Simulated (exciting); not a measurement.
# Electron–core-hole interaction in the Na K spectrum of Na2S, part 2 of 2

Wanted: the near-edge spectrum and the bound core excitons at the Na K edge of Na2S.

exciting sodium; X-ray absorption, core-level Bethe-Salpeter equation, exchange and statically screened direct term, Tamm-Dancoff, all-electron LAPW+lo PBEsol.

So far. Step 5 (Independent particles): Maxima (height): 5.3 eV (0.50), 7.0 eV (0.48), 14.2 eV (0.53), 17.8 eV (0.56) and 19.5 eV (0.58); 2 lower ones aren't listed. Against the singlet run the r.m.s. difference is 65 %. Moving the earlier curve by +4.4 eV leaves 38 %. The highest maximum lies at 19.5 eV (0.58), against 2.8 eV (1.00). Step 6 (Exchange alone): Maxima (height): 5.3 eV (0.50), 7.0 eV (0.48), 14.2 eV (0.53), 17.8 eV (0.56) and 19.5 eV (0.58); 2 lower ones aren't listed.

The database entry behind the starting cell differs from later determinations by our own check (about 0.15 % long), so it need not match the best structure at ambient conditions.

## 7. Broadening (continued)

The spectrum differs from the singlet run by 22 % r.m.s. The highest maximum lies at 2.9 eV (0.64), against 2.8 eV (1.00). Only the width of each line changes; the area stays. A table step wider than the lines misses their tops.

```tsv
E (eV)	first run	this run
-10.0	0.01	0.02
-9.0	0.01	0.02
-8.0	0.01	0.02
-7.0	0.01	0.03
-6.0	0.01	0.04
-5.0	0.02	0.05
-4.0	0.02	0.06
-3.0	0.03	0.09
-2.0	0.05	0.13
-1.0	0.11	0.23
0.0	0.50	0.41
1.0	0.59	0.52
2.0	0.59	0.58
3.0	0.96	0.63
4.0	0.57	0.55
5.0	0.44	0.47
6.0	0.44	0.42
7.0	0.34	0.38
8.0	0.36	0.37
9.0	0.38	0.38
10.0	0.39	0.39
11.0	0.45	0.41
12.0	0.49	0.42
13.0	0.44	0.40
14.0	0.37	0.37
15.0	0.35	0.35
16.0	0.35	0.33
17.0	0.33	0.31
18.0	0.31	0.29
19.0	0.28	0.27
20.0	0.25	0.24
```

## 8. Shipped basis

Changed against the first singlet run: added local orbitals (Ha) from 0.9 to none.

The input, input.xml:

```
<input>
  <title>Na2S</title>
  <structure speciespath="." autormt="false" epslat="1.0e-5">
    <crystal>
      <basevect>0.0000000000 6.1860184678 6.1860184678</basevect>
      <basevect>6.1860184678 0.0000000000 6.1860184678</basevect>
      <basevect>6.1860184678 6.1860184678 0.0000000000</basevect>
    </crystal>
    <species speciesfile="S.xml" rmt="2.300">
      <atom coord="0.0000000000 0.0000000000 0.0000000000"/>
    </species>
    <species speciesfile="Na.xml" rmt="2.300">
      <atom coord="0.7500000000 0.7500000000 0.7500000000"/>
      <atom coord="0.2500000000 0.2500000000 0.2500000000"/>
    </species>
  </structure>
  <groundstate do="skip" xctype="GGA_PBE_SOL" ngridk="4 4 4" rgkmax="7" gmaxvr="14" nempty="8" swidth="0.001" maxscl="100" epsengy="1e-5"/>
  <xs xstype="BSE" ngridk="4 4 4" ngridq="4 4 4" vkloff="0.097 0.273 0.493" rgkmax="7" nempty="30" gqmax="3" lmaxapwwf="5" lmaxemat="2" broad="0.01654" tevout="true">
    <energywindow intv="37.287 38.904" points="440"/>
    <screening screentype="full" nempty="51"/>
    <BSE xas="true" xasspecies="2" xasatom="1" xasedge="K" bsetype="singlet" nstlxas="1 26"/>
    <qpointset>
      <qpoint>0 0 0</qpoint>
    </qpointset>
    <plan>
      <doonly task="xsgeneigvec"/>
      <doonly task="writepmatxs"/>
      <doonly task="scrgeneigvec"/>
      <doonly task="scrwritepmat"/>
      <doonly task="screen"/>
      <doonly task="scrcoulint"/>
      <doonly task="exccoulint"/>
    </plan>
  </xs>
</input>
```

The input, input.xml for the last start (plan only):

```
  <plan>
    <doonly task="bse"/>
  </plan>
```

On the command line:

```bash
> OMP_NUM_THREADS=1 mpirun -n 2 exciting
> OMP_NUM_THREADS=2 exciting
```

Numbers of over 12 decimals in the logs are rounded to 6 here.

The log of the run:

```text
| EXCITING SODIUM started for task xsgeneigvec ( 301)                          =
One-shot GS runs for BSE calculations
One-shot GS runs for k+qmt/2 grids
Info(xsgeneigvec): Generating eigenvectors for Q-point      1
Info(xsgeneigvec): Generation of eigenvectors finished
| EXCITING SODIUM started for task writepmatxs ( 320)                          =
Info(writepmatxs): Momentum matrix elements finished
| EXCITING SODIUM started for task scrgeneigvec ( 401)                         =
One-shot GS runs for BSE calculations
One-shot GS runs for k+qmt/2 grids
[...]
Info(setup_bse_block): Setting up RR part of hamiltonian
Info(setup_bse_block): Singlet spin state
Info(bse): Diagonalizing RR Hamiltonian (TDA)
Info(bse): Invoking Lapack routine ZHEEVR
      3328 eigen solutions found in the interval:
         i1=       1 i2=    3328
Info(bse): Writing excition energies and oscillator strengths to text file.
Info(makespectrum_dist): Making spectrum using formula for coupling with time reversed AR basis.
Info(makespectrum_dist): Using formalism for vanishing momentum transfer.
Info(writederived): Writing quantities derived from the macroscopic dielectric function.
Info(bselauncher): Spectrum finished for iqmt=  1
Info(bselauncher): All done for BSE type singlet
```

Elapsed: 26 min, on 2 MPI ranks of Intel Xeon at 2.70GHz, shared host.

Wall time by task: xsgeneigvec 5.6 s, writepmatxs 12 s, scrgeneigvec 5.1 s, scrwritepmat 3.8 s, screen 98 s, scrcoulint 6.7 min, exccoulint 16 min, bse 80 s.

Against the singlet run the r.m.s. difference is 1 %. 

```tsv
E (eV)	first run	this run
-4.0	0.02	0.02
-3.0	0.03	0.03
-2.0	0.05	0.05
-1.0	0.11	0.11
0.0	0.50	0.52
1.0	0.59	0.57
2.0	0.59	0.59
3.0	0.96	0.95
4.0	0.57	0.56
5.0	0.44	0.44
6.0	0.44	0.44
7.0	0.34	0.34
8.0	0.36	0.36
9.0	0.38	0.39
10.0	0.39	0.39
11.0	0.45	0.46
12.0	0.49	0.49
13.0	0.44	0.44
14.0	0.37	0.37
15.0	0.35	0.35
16.0	0.35	0.35
17.0	0.33	0.33
18.0	0.31	0.31
19.0	0.28	0.28
20.0	0.25	0.25
```

## 9. The levels of theory side by side

```tsv
level	curve passes 0.15 (eV)	highest maximum (eV)	its height
IP	2.0	19.5	0.58
RPA	2.0	19.5	0.58
singlet	-0.7	2.8	1.00
```

```tsv
E (eV)	IP	RPA	singlet
-3.0	0.01	0.01	0.03
-2.0	0.01	0.01	0.05
-1.0	0.02	0.02	0.11
0.0	0.02	0.02	0.50
1.0	0.06	0.06	0.59
2.0	0.15	0.15	0.59
3.0	0.15	0.15	0.96
4.0	0.24	0.24	0.57
5.0	0.48	0.48	0.44
6.0	0.44	0.43	0.44
7.0	0.48	0.48	0.34
8.0	0.37	0.37	0.36
9.0	0.32	0.32	0.38
10.0	0.37	0.37	0.39
11.0	0.36	0.35	0.45
12.0	0.38	0.38	0.49
13.0	0.44	0.44	0.44
14.0	0.52	0.52	0.37
15.0	0.51	0.51	0.35
16.0	0.49	0.49	0.35
17.0	0.51	0.51	0.33
18.0	0.55	0.56	0.31
19.0	0.53	0.53	0.28
20.0	0.57	0.57	0.25
```

## 10. Results

```json
{
 "absorber and edge": "Na K, atom 2",
 "surroundings": "4 S at 2.83 Å (tetrahedral, site symmetry -43m)",
 "first bright state": "-0.07 eV from the Kohn–Sham onset, on this mesh",
 "highest maximum": "2.8 eV",
 "cost of the BSE run": "31 min on 2 MPI ranks of Intel Xeon at 2.70GHz, shared host; the last task ran on as many threads"
}
```

In words: Is a core exciton bound? Undecided on this mesh: the first bright state (over 5 % of the brightest) lies at -0.07 eV from the Kohn–Sham onset and at -0.45 eV from the lowest bare transition of its own mesh; weaker or dark states reach down to -0.71 eV. Changing the half width (eV) from 0.45 to 1.35 alters the spectrum by 22 % r.m.s. Changing the added local orbitals (Ha) from 0.9 to none alters the spectrum by 1 % r.m.s. Exchange alone changes the independent-particle spectrum by 0.3 % r.m.s. A mesh of 64 points doesn't converge binding energies, and fine structure above the first lines is partly noise of the mesh. The kernel cutoff is low for a compact core orbital, so the effect of exchange is a lower bound. The zero comes from the unshifted 4×4×4 ground-state mesh; it is exact only where the band minimum lies on that mesh. The Kohn–Sham onset, 1027 eV, is no photon energy (tabulated edge of the element: 1070.8 eV): the scale needs a rigid shift. Bands and screening come from semilocal DFT, whose small gap overscreens. Vibrations and energy-dependent lifetimes are left out. The structure is a published determination, not relaxed.

[Banner, clock and machine lines of the logs are left out without a mark of their own.]

[Logs are printed without paths, hosts, clocks, repeated set-up lines and the standing remarks that a program may print on its own settings, such as how far it seeks lower states.]

[Hosts, paths, dates, database ids (printed as entryN), source tags and the programs' standing remarks are cut or masked in the printed files.]
